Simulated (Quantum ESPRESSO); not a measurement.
# MnAs: the choice of functional, part 3 of 3

How much do the magnetic results of MnAs hang on the functional?

Quantum ESPRESSO 7.5; LDA; plane waves with GBRV 1.5 LDA potentials, no spin-orbit coupling (settings of the first rung).

So far, largest spin moment in the atom's sphere (μB): step 2 (rung 1, start ferro ++, LDA GBRV, Quantum ESPRESSO) 2.95; step 8 (rung 4, start ferro ++, GBRV PBE, Quantum ESPRESSO) 3.14; step 9 (rung 4, start antiferro +-, GBRV PBE, Quantum ESPRESSO) 3.00; step 10 (rung 5, start ferro ++, revPBE GBRV PBE, Quantum ESPRESSO) 3.19; step 11 (rung 5, start antiferro +-, revPBE GBRV PBE, Quantum ESPRESSO) 3.05.

The database entry behind the starting cell differs from later determinations by our own check (0.1 to 0.3 % short, probably kX units), so it need not match the best structure at ambient conditions.

## (12) Rung 6, start ferro ++

Level of this step: RPBE; plane waves with GBRV 1.5 PBE potentials, no spin-orbit coupling (Quantum ESPRESSO).

Input file pw.in:

```
&CONTROL
  calculation = 'scf'
  prefix = 'pwscf'
  outdir = './tmp'
  pseudo_dir = './pseudo'
  disk_io = 'nowf'
  tprnfor = .true.
  tstress = .true.
/
&SYSTEM
  ibrav = 0
  celldm(1) = 8
  nat = 4
  ntyp = 2
  ecutwfc = 40
  ecutrho = 280
  nbnd = 32
  input_dft = 'rpbe'
  occupations = 'smearing'
  smearing = 'fd'
  degauss = 0.00734986
  nspin = 2
  starting_magnetization(1) = 0.2333
  starting_magnetization(2) = 0
/
&ELECTRONS
  conv_thr = 8d-09
  electron_maxstep = 150
  mixing_beta = 0.3
/
ATOMIC_SPECIES
Mn     54.9380 mn_pbe_v1.5.uspp.F.UPF
As     74.9216 as_pbe_v1.uspp.F.UPF
CELL_PARAMETERS alat
   0.8763604902952    0.0000000000000    0.0000000000000
  -0.4381802451476    0.7589504474591    0.0000000000000
   0.0000000000000    0.0000000000000    1.3443039219057
ATOMIC_POSITIONS crystal
Mn      0.0000000000    0.0000000000    0.0000000000
Mn      0.0000000000    0.0000000000    0.5000000000
As      0.3333333333    0.6666666667    0.2500000000
As      0.6666666667    0.3333333333    0.7500000000
K_POINTS automatic
8 8 8 0 0 0
```

Run with:

```bash
$ OMP_NUM_THREADS=1 mpirun -n 2 pw.x -nk 2 -in pw.in > pw.out
```

The log of the run:

```text
     [... lines left out ...]
Program PWSCF v.7.5 starts
     [... lines left out ...]
     number of atoms/cell      =            4
     [... lines left out ...]
     number of electrons       =        40.00
     number of Kohn-Sham states=           32
     kinetic-energy cutoff     =      40.0000  Ry
     charge density cutoff     =     280.0000  Ry
     scf convergence threshold =      8.0E-09
     [... lines left out ...]
     24 Sym. Ops., with inversion, found (12 have fractional translation)
     [... lines left out ...]
     number of k points=    50  Fermi-Dirac smearing, width (Ry)=  0.0073
     [... lines left out ...]
     iteration # 12     ecut=    40.00 Ry     beta= 0.30
     [... lines left out ...]
     Magnetic moment per site  (integrated on atomic sphere of radius R)
     atom   1 (R=0.251)  charge= 13.3503  magn=  3.1996
     atom   2 (R=0.251)  charge= 13.3503  magn=  3.1996
     atom   3 (R=0.251)  charge=  2.9995  magn= -0.1344
     atom   4 (R=0.251)  charge=  2.9995  magn= -0.1344
     [... lines left out ...]
     the Fermi energy is    11.3776 ev
!    total energy              =    -503.29285453 Ry
     estimated scf accuracy    <          3.9E-09 Ry
     smearing contrib. (-TS)   =      -0.00617547 Ry
     [... lines left out ...]
     total magnetization       =     6.34 Bohr mag/cell
     absolute magnetization    =     7.15 Bohr mag/cell
     convergence has been achieved in  12 iterations
     [... lines left out ...]
     Total force =     0.000000     Total SCF correction =     0.000000
     [... lines left out ...]
          total   stress  (Ry/bohr**3)                   (kbar)     P=        2.63
     [... lines left out ...]
```

Wall time 38 s (2 MPI ranks of Intel Xeon 6975P-C (Granite Rapids), shared host); peak memory 0.35 GiB; 76 s of CPU time.

This step gave:

```yaml
magnetization: 6.337 μB
final_state: ferromagnetic
largest_moment: 3.200 μB
```

## (13) Rung 6, start antiferro +-

pw.in, as its differences from that of step 12:

```diff
@@ -13,6 +13,6 @@
   nat = 4
-  ntyp = 2
+  ntyp = 3
   ecutwfc = 40
   ecutrho = 280
-  nbnd = 32
+  nbnd = 28
   input_dft = 'rpbe'
@@ -23,3 +23,4 @@
   starting_magnetization(1) = 0.2333
-  starting_magnetization(2) = 0
+  starting_magnetization(2) = -0.2333
+  starting_magnetization(3) = 0
 /
@@ -31,3 +32,4 @@
 ATOMIC_SPECIES
-Mn     54.9380 mn_pbe_v1.5.uspp.F.UPF
+Mn1    54.9380 mn_pbe_v1.5.uspp.F.UPF
+Mn2    54.9380 mn_pbe_v1.5.uspp.F.UPF
 As     74.9216 as_pbe_v1.uspp.F.UPF
@@ -38,4 +40,4 @@
 ATOMIC_POSITIONS crystal
-Mn      0.0000000000    0.0000000000    0.0000000000
-Mn      0.0000000000    0.0000000000    0.5000000000
+Mn1     0.0000000000    0.0000000000    0.0000000000
+Mn2     0.0000000000    0.0000000000    0.5000000000
 As      0.3333333333    0.6666666667    0.2500000000
```

The log of the run:

```text
     [... lines left out ...]
Program PWSCF v.7.5 starts
     [... lines left out ...]
     number of atoms/cell      =            4
     [... lines left out ...]
     number of electrons       =        40.00
     number of Kohn-Sham states=           28
     kinetic-energy cutoff     =      40.0000  Ry
     charge density cutoff     =     280.0000  Ry
     scf convergence threshold =      8.0E-09
     [... lines left out ...]
     12 Sym. Ops., with inversion, found
     [... lines left out ...]
     number of k points=    65  Fermi-Dirac smearing, width (Ry)=  0.0073
     [... lines left out ...]
     iteration # 14     ecut=    40.00 Ry     beta= 0.30
     [... lines left out ...]
     Magnetic moment per site  (integrated on atomic sphere of radius R)
     atom   1 (R=0.251)  charge= 13.3547  magn=  3.0567
     atom   2 (R=0.251)  charge= 13.3547  magn= -3.0568
     atom   3 (R=0.251)  charge=  2.9923  magn=  0.0000
     atom   4 (R=0.251)  charge=  2.9923  magn=  0.0000
     [... lines left out ...]
     the Fermi energy is    11.1960 ev
!    total energy              =    -503.28273708 Ry
     estimated scf accuracy    <          6.3E-09 Ry
     smearing contrib. (-TS)   =      -0.00856118 Ry
     [... lines left out ...]
     total magnetization       =    -0.00 Bohr mag/cell
     absolute magnetization    =     6.69 Bohr mag/cell
     convergence has been achieved in  14 iterations
     [... lines left out ...]
     Total force =     0.000004     Total SCF correction =     0.000049
     [... lines left out ...]
          total   stress  (Ry/bohr**3)                   (kbar)     P=      -16.67
     [... lines left out ...]
```

Wall time 49 s (2 MPI ranks); peak memory 0.29 GiB; 98 s of CPU time.

Read from the output:

```yaml
magnetization: 0 μB
final_state: antiferromagnetic
largest_moment: 3.057 μB
```

## (14) The rungs together

Ladder, by row:

| rung | functional | potentials | state from the first start | state from the second start | second less first (meV a seeded atom) | moment, first (μB) | moment, second (μB) | CPU time (s) |
| --- | --- | --- | --- | --- | --- | --- | --- | --- |
| 1 | LDA | GBRV 1.5 LDA | ferromagnetic | antiferromagnetic | 57.29 | 2.946 | 2.796 | 171.5 |
| 2 | PBEsol | GBRV 1.5 PBEsol | ferromagnetic | antiferromagnetic | 67.31 | 3.128 | 2.992 | 168.8 |
| 3 | PBE | GBRV 1.5 PBE | ferromagnetic | antiferromagnetic | 66.89 | 3.157 | 3.016 | 167.3 |
| 4 | WC | GBRV 1.5 PBE | ferromagnetic | antiferromagnetic | 66.97 | 3.142 | 3.003 | 166 |
| 5 | revPBE | GBRV 1.5 PBE | ferromagnetic | antiferromagnetic | 68.47 | 3.19 | 3.048 | 178.8 |
| 6 | RPBE | GBRV 1.5 PBE | ferromagnetic | antiferromagnetic | 68.83 | 3.2 | 3.057 | 174.2 |

## (15) Summary of results

* range of the largest moment, first start: 2.95 to 3.20 μB; second start 2.80 to 3.06 μB
* range of CPU time: 2.8 min to 3 min
* range of the energy difference: 57.3 to 68.8 meV a seeded atom

For the first start the functionals give moments from 2.95 to 3.20 μB; all use the same cell, so differences in their own lattice constants don't enter. Rungs 4, 5 and 6 use pseudopotentials made with another functional. Energies are free energies at an electronic temperature of 1160 K, which lowers moments and differences where the moments are itinerant.

[Logs and program files are shortened in this print: banners, set-up blocks, solver, clock and traceback lines can be left out without a mark of their own.]

[Logs are printed without paths, hosts, clocks, repeated set-up lines and the standing remarks that a program may print on its own settings, such as how far it seeks lower states.]

[Hosts, paths, dates, database ids (printed as entryN), source tags and the programs' standing remarks are cut or masked in the printed files.]

[Where a cell is said to come from a database of computed structures, the database is the Materials Project.]
